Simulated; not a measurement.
## SrTe (Pm-3m): converging a phonon calculation

Wanted: convergence of the phonons of SrTe (Pm-3m) against cost.

Main program and level: unnamed code; DFT LDA, scalar-relativistic, plane waves, PAW.

In doubt: the program warns that the response may not be converged on this k-mesh (steps 3, 4), which bears on dielectric and field responses.

## 1. The structure

Symmetry: Pm-3m, No. 221, cubic system. The conventional cell has a = 3.965 Å, b = 3.965 Å, c = 3.965 Å, α = 90.00°, β = 90.00°, γ = 90.00°. Sr has 8 Te at 3.43 Å nearest. Nearest to Te lie 8 Sr at 3.43 Å. Farther neighbours and most contacts between anions are not listed.

## 2. Tight relaxation

Phonons need a cell at rest on their own settings, so the relaxation is repeated with tight tolerances on forces and stress on the k mesh and occupations of the first response run.

File input.yaml:

```yaml
crystal:
  lattice:
    - [3.9653826987, 0.0, 0.0]
    - [0.0, 3.9653826987, 0.0]
    - [0.0, 0.0, 3.9653826987]
  atoms:
    - { symbol: Sr, position: [0.0, 0.0, 0.0] }
    - { symbol: Te, position: [0.5, 0.5, 0.5] }
kpoints:
  mp_grid: { grid: [12, 12, 12] }
hamiltonian:
  xc: lda
scf:
  occupations: { method: gaussian, width: 0.01 }
output:
  forces: true
  stress: true
  eigenvalues: true
relax:
  adjacent_minimum: "off"
  f_tol: 0.001
  max_steps: 60
  cell: { stress_tol: 0.01 }
```

Command:

```sh
> dft run input.yaml --threads 4 --pin off --max-ram 7168MiB --backend cpu --events-out ev --progress --plain --runs-dir out
```

Numbers of over 12 decimals in the logs are rounded to 6 here.

Output:

```text
Engine: dft, aarch64-unknown-linux-gnu
Pseudopotentials: kind: paw
Pseudopotential: Sr, paw, valence charge 10, recommended cutoff 420 eV (normal), Sr.paw
Pseudopotential: Te, paw, valence charge 16, recommended cutoff 420 eV (normal), Te.paw
Functional definition: SPW92
  exchange = slater_x
  correlation = pw_c
Crystal: 2 atoms, lattice volume = 62.353 Å³
Basis set: ecut = 420 eV, 1213 PW (Γ)
[...]
--- Relaxed structure (2 steps of the walk, 2 accepted, 1 SCFs on fresh bases) ---
  F+E_penalty+E_count = -10274.66293609 eV   max|allowed force component| = 6.360e-30 eV/Å   (the final SCF, on the basis selected at the relaxed cell)
  cell:  # Å, volume = 62.3351 Å³
    - [3.965009, 0.0, 0]
    - [0.0, 3.965009, 0]
    - [0, 0, 3.965009]
  atoms:
    - { symbol: Sr, position: [0, 0, 0] }
    - { symbol: Te, position: [0.500000, 0.500000, 0.500000] }
[key lines of the parts left out:]
SCF converged after 5 iterations
Free energy (F): -10274.662936 eV
Fermi energy:    9.729245 eV
P = ⅓ Tr σ = 0.0008 GPa (0.008 kbar)
```

The job ended after 5.6 s (4 threads of Arm Neoverse V1, shared host; peak memory 0.4 GiB; 19 s of CPU time).

Little changed from the start: no atom moved by 0.005 Å and no cell edge by 0.1 %.

This step gave:

* pressure: 8.10e-4 GPa
* gap on the k-mesh: 0.1997 eV
* volume per atom: 31.17 Å³
* direct gap on mesh: 0.1997 eV

The forces vanish by symmetry and the pressure is 0.001 GPa, within the tolerances set. The cell now holds 31.17 Å³/atom.

## 3. Phonons on a q mesh

Stability and thermal properties need the whole zone. Linear response on a 4×4×4 q mesh gives force constants as far as a supercell of that size would.

File input.yaml:

```yaml
crystal:
  lattice:
    - [3.9650091002, 0.0, 0.0]
    - [0.0, 3.9650091002, 0.0]
    - [0.0, 0.0, 3.9650091002]
  atoms:
    - { symbol: Sr, position: [0.0, 0.0, 0.0] }
    - { symbol: Te, position: [0.5, 0.5, 0.5] }
kpoints:
  mp_grid: { grid: [12, 12, 12] }
hamiltonian:
  xc: lda
scf:
  occupations: { method: gaussian, width: 0.01 }
output:
  eigenvalues: true
phonons:
  method: dfpt
  qmesh: [4, 4, 4]
  temperatures: { t_max: 1000, t_step: 50 }
  qpath:
    path:
      - [[0.0, 0.0, 0.0], [0.0, 0.5, 0.0], [0.5, 0.5, 0.0], [0.0, 0.0, 0.0], [0.5, 0.5, 0.5], [0.0, 0.5, 0.0]]
      - [[0.5, 0.5, 0.5], [0.5, 0.5, 0.0]]
    npoints: 10
```

Output:

```text
[...]
Crystal: 2 atoms, lattice volume = 62.335 Å³
Basis set: ecut = 420 eV, 1213 PW (Γ), exchange–correlation on 54×54×54 points (8 copies of the dense FFT grid, shifted against one another)
Bands: 17, of which v1, the nominal top of the filled ones, is band 13 counted from 1 (12 counted from 0)
Symmetry: 48 space group operations
k-points: 84 of 1728
[...]
SCF iter   1: F=—  HF=-10274.662473 eV  |F-HF|=—  |Δ(HF+E_count)|=         —  Δρ=4.64e-3  dr2=4.49e-3  ethr=1.77e-3  ⟨swp⟩=9.2  Hψ=9283  notcnv=0
[...]
SCF iter   9: F=-10274.662936 eV  HF=-10274.662936 eV  |F-HF|=0.00e0  |Δ(HF+E_count)|=  7.28e-12  Δρ=3.21e-8  dr2=1.27e-12  ethr=1.00e-12  ⟨swp⟩=7.0  Hψ=6850  notcnv=0
SCF 1 converged in 9 iterations: F = -10274.662936 eV  dr2 = 1.27e-12
[...]
SCF iter   5: F=-10274.662936 eV  HF=-10274.662936 eV  |F-HF|=3.64e-12  |Δ(HF+E_count)|=  1.82e-12  Δρ=1.49e-7  dr2=7.10e-12  ethr=1.00e-12  ⟨swp⟩=2.3  Hψ=3054  notcnv=0
SCF 2 converged in 5 iterations: F = -10274.662936 eV  dr2 = 7.10e-12
k-points: 196 of 1728 (irreducible under 8 space group operations, time reversal used)
[...]
SCF iter   3: F=-10274.662936 eV  HF=-10274.662936 eV  |F-HF|=0.00e0  |Δ(HF+E_count)|=    0.00e0  Δρ=1.52e-7  dr2=7.24e-12  ethr=1.00e-12  ⟨swp⟩=1.0  Hψ=7448  notcnv=0
SCF 3 converged in 3 iterations: F = -10274.662936 eV  dr2 = 7.24e-12
NSCF: frozen V_eff on 42 k-points
DFPT response loops at Γ: preconditioner auto → Resta (q_TF=auto, 2.358 Å⁻¹)  ε∞=17.3 (no band partly filled); β = 1.00, the filter's whole step (`scf.mixing.beta` (0.50) is not read by the response loops at its default; to damp them type it under 1.00, their step now; it binds the ground state too); Broyden in place of MSR1
k-points: 405 of 4096 (irreducible under 8 space group operations, time reversal used)
[...]
SCF iter   4: F=-10274.663087 eV  HF=-10274.663087 eV  |F-HF|=1.82e-11  |Δ(HF+E_count)|=  7.46e-11  Δρ=3.51e-7  dr2=6.61e-11  ethr=1.00e-12  ⟨swp⟩=8.7  Hψ=35200  notcnv=0
SCF 4 converged in 4 iterations: F = -10274.663087 eV  dr2 = 6.61e-11
[...]
WARN: field response: the 16×16×16 k-mesh looks too coarse for the field response at k = (0.0000, 0.0000, 0.0000), direct gap 1.337 eV: take ε∞, Z* and everything formed from them as unconverged in the mesh. The response there varies over an interband length of 4.67 Å as this mesh's differences read it, which a coarse mesh reads short; the mesh's real-space period, 63.4 Å, is under 14 times that, 65.4 Å: inside a basis, on 16×16×16 points, no mesh in reach settles the response, and the basis was left for a k-mesh; the unit cell's calculation goes to no denser one, since its bounds end there (phonons.dielectric has them); [rest of the remark cut]
[...]
WARN: eigensolver did not converge in 4 slots of this pass, the one above among them; of largest residual over every band (k=1): 1 band(s) unlocked (lowest unlocked band 16, counted from 0; max residual 2.54e-4 eV among the unlocked bands, 2.54e-4 eV over every band); of lowest unlocked band (k=1): band 16
[...]
SCF converged after 9 iterations
Free energy (F): -10274.662936 eV
[...]
Internal energy: -10274.662936 eV  (E = F + TS)
E sigma→0 (E₀):  -10274.662936 eV
Fermi energy:    9.729245 eV
[...]
--- Band table (eV; the first three rows and the last of 84) ---
  k-point 0: bands = [... 9 lower, -1.9227, 8.8528, 8.8528, 8.8528, 10.1893, 10.1893, 11.5669, 14.3634]
  k-point 1: bands = [... 9 lower, -1.8726, 8.2580, 8.8308, 8.8308, 10.2362, 10.5482, 11.9710, 14.3853]
  k-point 2: bands = [... 9 lower, -1.7318, 7.2762, 8.7699, 8.7699, 10.3730, 11.0953, 12.8797, 14.4469]
  k-point 83: bands = [... 9 lower, -0.3118, 5.9354, 5.9354, 5.9354, 13.0435, 13.0435, 13.0435, 16.1746]
--- Phonons (Γ-DFPT): 2 representative perturbations + reference (Σ response iterations 6) ---
  ASR residual: 8.038e-5 → 0.000e0 eV/Å²; symmetrization residual: 3.408e-6 eV/Å²
  ASR residual per site (eV/Å²): 8.32e-6 8.04e-5
  Γ frequencies (cm⁻¹): 0.00 0.00 0.00 83.95 83.95 83.95
  Unit cell's response to a homogeneous field, on a k mesh of 16×16×16: 1 representative field direction (Σ response iterations 9)
  ε∞ (high-frequency dielectric tensor):
        8.725715    -0.000000    -0.000000
       -0.000000     8.725715     0.000000
       -0.000000     0.000000     8.725715
  ε⁰ (static dielectric tensor): not given — the deck does not say what the cell's rigid motions are, and on a molecule in a box or a wire the rigid rotations would enter the sum over the modes at Γ. For a crystal or a slab, whose only rigid motions are the translations, set phonons.rigid_motions: translations.
  Born effective charges Z* (e; rows j = field, columns β = displacement):
    site 0:
         2.89023    0.00000    0.00000
        -0.00000    2.89023    0.00000
        -0.00000    0.00000    2.89023
    site 1:
        -2.89023   -0.00000   -0.00000
         0.00000   -2.89023    0.00000
         0.00000    0.00000   -2.89023
  Z* charge neutrality: 2.340e-5 e pre-enforcement
  k-mesh period / interband length: 63.4 Å / 4.67 Å = 13.59 at k = (0.0000, 0.0000, 0.0000), direct gap 1.337 eV — UNDER 14: by this measure the k-mesh is too coarse for the response
  optical modes at Γ without the LO–TO term, one row a degenerate level:
      ω (cm⁻¹)  modes    IR ((D/Å)²/amu)
         83.95      3            11.1296
  optical modes at Γ + LO–TO along q̂ = [1.0000, 0.0000, 0.0000]:
      ω (cm⁻¹)  modes    IR ((D/Å)²/amu)
         83.95      2             7.4197
        146.95      1             3.7099
  optical modes at Γ + LO–TO along q̂ = [0.0000, 1.0000, 0.0000]:
      ω (cm⁻¹)  modes    IR ((D/Å)²/amu)
         83.95      2             7.4197
        146.95      1             3.7099
  optical modes at Γ + LO–TO along q̂ = [0.0000, 0.0000, 1.0000]:
      ω (cm⁻¹)  modes    IR ((D/Å)²/amu)
         83.95      2             7.4197
        146.95      1             3.7099
--- Phonons (arbitrary-q DFPT): 10 irreducible q on the 4×4×4 mesh ---
  q = [0.0000, 0.0000, 0.0000] (star 1, of the zone-centre solve; hermiticity 5.06e-6, symmetrization 4.02e-11): -0.00 -0.00 0.00 83.95 83.95 83.95
  q = [0.0000, 0.0000, 0.2500] (star 6, 4 solved perturbations in 1848 linear systems a pass and spin channel, the states on 588 of 1728 k-point pairs; hermiticity 1.44e-6, symmetrization 5.57e-13): 22.90 22.90 74.26 74.26 81.18 152.02
[...]
q = [0.0000, 0.2500, -0.5000] (star 12, 6 solved perturbations on 588 of 1728 k-point pairs; hermiticity 1.30e-5, symmetrization 9.53e-14): 19.29 46.08 77.56 80.90 111.53 125.50
[...]
sum rule: each row above includes the acoustic sum rule's correction from the zone centre's row sums; it moved no ω² by more than (0.41 cm⁻¹)²
  mesh force constants: q→R imaginary residual 1.61e-18; ASR residual 8.038e-5 → 0.000e0 eV/Å²; symmetrization residual 2.665e-15 eV/Å²
  interpolated dispersion: 63 rows × 6 modes
  density of states and harmonic sums: on the 16×16×16 q-mesh, interpolated from the force constants of a 4×4×4 supercell (with the dipole–dipole term)
  largest difference from the sums on the solved wave vectors: F 1.39e-2 eV, S 1.45e-5 and C_V 1.17e-6 eV/K
  zero-point energy: 0.030217 eV/cell   skipped modes (ω ≤ 0): 23, of them read as no rigid motion or as one in doubt: 20 (1.003e-1 modes/cell left out, lowest -58.46 cm⁻¹)   left out of the sums: 1.68e-2 of the cell's modes: C_V's classical limit lies that fraction below 3 k_B per atom; for a crystal, a wire or a layer, F and S can be off by more, and a phonons.interpolated_qmesh denser along its periods is the remedy for the sampling
```

It took 8.9 min on 4 threads; peak memory 2.4 GiB.

The column dr2 measures how far the density is from self-consistency, as an energy; F and HF (Harris–Foulkes) agree once it is small.

This step gave:

* sum-rule residual before enforcement: 8.04e-5 eV/Å²
* lowest frequency on the path: -58.46 cm⁻¹
* point group: m-3m
* highest frequency on the path or at a solved wavevector: 153.2 cm⁻¹
* highest optical mode at the zone centre (no LO-TO term): 83.95 cm⁻¹
* lowest optical zone-centre mode: 83.95 cm⁻¹
* lowest mode on the q mesh (acoustic modes at Γ apart): -58.46 cm⁻¹

Frequencies (cm⁻¹) solved at each irreducible wavevector; negative means imaginary. Frequencies by wavevector, by row:

```csv
q in reciprocal lattice units,star,mode 1,mode 2,mode 3,mode 4,mode 5,mode 6
0 0 0,1,0,0,0,84,84,84
0 0 0.25,6,22.9,22.9,74.3,74.3,81.2,152
0 0 -0.5,3,48.4,48.4,51,51,113.6,152.8
0 0.25 0.25,12,20,63.7,66.3,88.2,104.3,121.5
0 0.25 -0.5,12,19.3,46.1,77.6,80.9,111.5,125.5
0 -0.5 -0.5,3,-58.5,41.4,81.8,81.8,116.4,116.4
0.25 0.25 0.25,8,69.8,69.8,85.4,96.8,96.8,102.1
0.25 0.25 -0.5,12,73,76.7,78.2,83.3,106,112.6
0.25 -0.5 -0.5,6,66.1,83.4,85.8,85.8,111.8,111.8
-0.5 -0.5 -0.5,1,89.3,89.3,89.3,107.3,107.3,107.3
```

Interpolated from a 4×4×4 q mesh, with the LO-TO term (at Γ the limit along the path; where Γ stands inside the path, tables give the limit on arrival). Phonon branches along the path, in cm⁻¹:

```csv
point,branch 1,branch 2,branch 3,branch 4,branch 5,branch 6
Γ,0,0,0,84,84,147
halfway,23,23,74,74,81,152
X,48,48,51,51,114,153
halfway,19,46,78,81,112,126
M,-58,41,82,82,116,116
halfway,20,64,66,88,104,122
Γ,0,0,0,84,84,147
halfway,70,70,85,97,97,102
R,89,89,89,107,107,107
halfway,73,77,78,83,106,113
X,48,48,51,51,114,153
jump to R,89,89,89,107,107,107
halfway,66,83,86,86,112,112
M,-58,41,82,82,116,116
```

The phonon branches as a text plot (rows in cm⁻¹):

```
    149 |*********               ***                    **
    140 |         *            **   *                  *
    131 |          *          *      **               *
    122 |           *        *                       *
    114 |      **************          *            * ****  *****
    105 |     *            ***          *  ***********    **
     96 |    *            *** **       *****      *        **
     87 |*          *** **   *  ******* *************     *****
     78 | ***      ********   ***      * **       ****      *  **
     69 |    **   **       ****         *           ***      *
     61 |         *          ***     ***              **      *
     52 |  *   *****      ***                          ***     *
     43 |      *  * ******     **   ***                         *
     34 | *   *    *            *   *
     25 |   **                   * *
     16 |* *               ***** * *                          *
      8 |**                     **
     -1 |                         *
    -10 |
    -19 |
    -28 |           *     *
    -36 |            *                                         *
    -45 |                *
    -54 |             ***                                       *
         Γ      X      M          Γ            R        X|R     M
```

Symmetry leaves 10 wavevectors to solve. The lowest mode among them, the acoustic zeros apart, lies at q = (0, -0.5, -0.5) and is imaginary, 58.5i cm⁻¹, so the energy falls along it.

## 4. Another q mesh, q mesh 2×2×2

The q mesh is changed to 2×2×2, to see how far the force constants must reach.

Changes to input.yaml since step 3:

```diff
@@ -18,3 +18,3 @@
   method: dfpt
-  qmesh: [4, 4, 4]
+  qmesh: [2, 2, 2]
   temperatures: { t_max: 1000, t_step: 50 }
```

Output:

```text
[...]
Crystal: 2 atoms, lattice volume = 62.335 Å³
Basis set: ecut = 420 eV, 1213 PW (Γ), exchange–correlation on 54×54×54 points (8 copies of the dense FFT grid, shifted against one another)
Bands: 17, of which v1, the nominal top of the filled ones, is band 13 counted from 1 (12 counted from 0)
Symmetry: 48 space group operations
k-points: 84 of 1728
[...]
SCF iter   1: F=—  HF=-10274.662473 eV  |F-HF|=—  |Δ(HF+E_count)|=         —  Δρ=4.64e-3  dr2=4.49e-3  ethr=1.77e-3  ⟨swp⟩=9.2  Hψ=9283  notcnv=0
[...]
SCF iter   9: F=-10274.662936 eV  HF=-10274.662936 eV  |F-HF|=0.00e0  |Δ(HF+E_count)|=  7.28e-12  Δρ=3.21e-8  dr2=1.27e-12  ethr=1.00e-12  ⟨swp⟩=7.0  Hψ=6850  notcnv=0
SCF 1 converged in 9 iterations: F = -10274.662936 eV  dr2 = 1.27e-12
[...]
SCF iter   5: F=-10274.662936 eV  HF=-10274.662936 eV  |F-HF|=3.64e-12  |Δ(HF+E_count)|=  1.82e-12  Δρ=1.49e-7  dr2=7.10e-12  ethr=1.00e-12  ⟨swp⟩=2.3  Hψ=3054  notcnv=0
SCF 2 converged in 5 iterations: F = -10274.662936 eV  dr2 = 7.10e-12
k-points: 196 of 1728 (irreducible under 8 space group operations, time reversal used)
[...]
SCF iter   3: F=-10274.662936 eV  HF=-10274.662936 eV  |F-HF|=0.00e0  |Δ(HF+E_count)|=    0.00e0  Δρ=1.52e-7  dr2=7.24e-12  ethr=1.00e-12  ⟨swp⟩=1.0  Hψ=7448  notcnv=0
SCF 3 converged in 3 iterations: F = -10274.662936 eV  dr2 = 7.24e-12
[...]
k-points: 405 of 4096 (irreducible under 8 space group operations, time reversal used)
[...]
SCF iter   4: F=-10274.663087 eV  HF=-10274.663087 eV  |F-HF|=1.82e-11  |Δ(HF+E_count)|=  7.46e-11  Δρ=3.51e-7  dr2=6.61e-11  ethr=1.00e-12  ⟨swp⟩=8.7  Hψ=35200  notcnv=0
SCF 4 converged in 4 iterations: F = -10274.663087 eV  dr2 = 6.61e-11
[...]
SCF converged after 9 iterations
Free energy (F): -10274.662936 eV
[...]
Internal energy: -10274.662936 eV  (E = F + TS)
E sigma→0 (E₀):  -10274.662936 eV
Fermi energy:    9.729245 eV
[...]
--- Band table (eV; the first three rows and the last of 84) ---
  k-point 0: bands = [... 9 lower, -1.9227, 8.8528, 8.8528, 8.8528, 10.1893, 10.1893, 11.5669, 14.3634]
  k-point 1: bands = [... 9 lower, -1.8726, 8.2580, 8.8308, 8.8308, 10.2362, 10.5482, 11.9710, 14.3853]
  k-point 2: bands = [... 9 lower, -1.7318, 7.2762, 8.7699, 8.7699, 10.3730, 11.0953, 12.8797, 14.4469]
  k-point 83: bands = [... 9 lower, -0.3118, 5.9354, 5.9354, 5.9354, 13.0435, 13.0435, 13.0435, 16.1746]
[...]
ASR residual: 8.038e-5 → 0.000e0 eV/Å²; symmetrization residual: 3.408e-6 eV/Å²
  ASR residual per site (eV/Å²): 8.32e-6 8.04e-5
  Γ frequencies (cm⁻¹): 0.00 0.00 0.00 83.95 83.95 83.95
[...]
ε∞ (high-frequency dielectric tensor):
        8.725715    -0.000000    -0.000000
       -0.000000     8.725715     0.000000
       -0.000000     0.000000     8.725715
[...]
Born effective charges Z* (e; rows j = field, columns β = displacement):
    site 0:
         2.89023    0.00000    0.00000
        -0.00000    2.89023    0.00000
        -0.00000    0.00000    2.89023
    site 1:
        -2.89023   -0.00000   -0.00000
         0.00000   -2.89023    0.00000
         0.00000    0.00000   -2.89023
  Z* charge neutrality: 2.340e-5 e pre-enforcement
[...]
optical modes at Γ without the LO–TO term, one row a degenerate level:
      ω (cm⁻¹)  modes    IR ((D/Å)²/amu)
         83.95      3            11.1296
  optical modes at Γ + LO–TO along q̂ = [1.0000, 0.0000, 0.0000]:
      ω (cm⁻¹)  modes    IR ((D/Å)²/amu)
         83.95      2             7.4197
        146.95      1             3.7099
  optical modes at Γ + LO–TO along q̂ = [0.0000, 1.0000, 0.0000]:
      ω (cm⁻¹)  modes    IR ((D/Å)²/amu)
         83.95      2             7.4197
        146.95      1             3.7099
  optical modes at Γ + LO–TO along q̂ = [0.0000, 0.0000, 1.0000]:
      ω (cm⁻¹)  modes    IR ((D/Å)²/amu)
         83.95      2             7.4197
        146.95      1             3.7099
--- Phonons (arbitrary-q DFPT): 4 irreducible q on the 2×2×2 mesh ---
[...]
interpolated dispersion: 63 rows × 6 modes
[...]
```

The job ended after 2.4 min (4 threads; peak memory 1.6 GiB; 9.2 min of CPU time).

Numbers from this step:

```yaml
highest_frequency_on_the_path_or_at_a_solved_wavevector: 152.8 cm⁻¹
```

Frequencies (cm⁻¹) solved at each irreducible wavevector; negative means imaginary. Frequencies by wavevector, by row:

```csv
q in reciprocal lattice units,star,mode 1,mode 2,mode 3,mode 4,mode 5,mode 6
0 0 0,1,0,0,0,84,84,84
0 0 -0.5,3,48.4,48.4,51,51,113.6,152.8
0 -0.5 -0.5,3,-58.5,41.4,81.8,81.8,116.4,116.4
-0.5 -0.5 -0.5,1,89.3,89.3,89.3,107.3,107.3,107.3
```

Interpolated from a 2×2×2 q mesh, rough between the solved points, with the LO-TO term (at Γ the limit along the path; where Γ stands inside the path, tables give the limit on arrival). The phonon branches at the labelled points (cm⁻¹):

```csv
point,branch 1,branch 2,branch 3,branch 4,branch 5,branch 6
Γ,0,0,0,84,84,147
halfway,22,22,74,74,78,151
X,48,48,51,51,114,153
halfway,-23,46,75,80,108,132
M,-58,41,82,82,116,116
halfway,-7,60,62,85,106,125
Γ,0,0,0,84,84,147
halfway,58,58,84,96,96,108
R,89,89,89,107,107,107
halfway,61,64,79,79,104,120
X,48,48,51,51,114,153
jump to R,89,89,89,107,107,107
halfway,48,82,84,84,113,113
M,-58,41,82,82,116,116
```

The phonon branches as a text plot (rows in cm⁻¹):

```
    148 |*********               ***                   ***
    140 |         **           **   *                 *
    131 |                     *      **              *
    122 |           ***      *         *            *
    113 |      ****  ********                    ***   *** ******
    104 |     *    **        **         ***************   *
     96 |                 ***  *       ****       *        *
     87 |*   *      *** **   *  ******* ***  *******      *****
     78 | ***      *** ****    **      *   **    *****     * * **
     69 |    **   **       ** *          **        * **
     60 |         *          * *     ** *           ****    * *
     52 |  *   *****      *** *        *             *****   * *
     43 |      * *  ******     **   ***                         *
     34 | *   *   *
     25 |   **                  *  **
     16 |* *       *          ** * *
      8 |**                     **
     -1 |                         *
    -10 |                    *
    -19 |
    -28 |                  **
    -36 |           *     *                                   *
    -45 |            *   *                                     *
    -54 |             ***                                       *
         Γ      X      M          Γ            R        X|R     M
```

On this path the spectrum ends at 153 cm⁻¹ (between Γ and X). A branch goes imaginary (drawn negative), down to -58.5 cm⁻¹ at M, so this structure is not a minimum of the harmonic energy.

(Part 1 of 4 ends here.)

[Logs are printed without paths, hosts, clocks, repeated set-up lines and the standing remarks that a program may print on its own settings, such as how far it seeks lower states.]

[Hosts, paths, dates, database ids (printed as entryN), source tags and the programs' standing remarks are cut or masked in the printed files.]
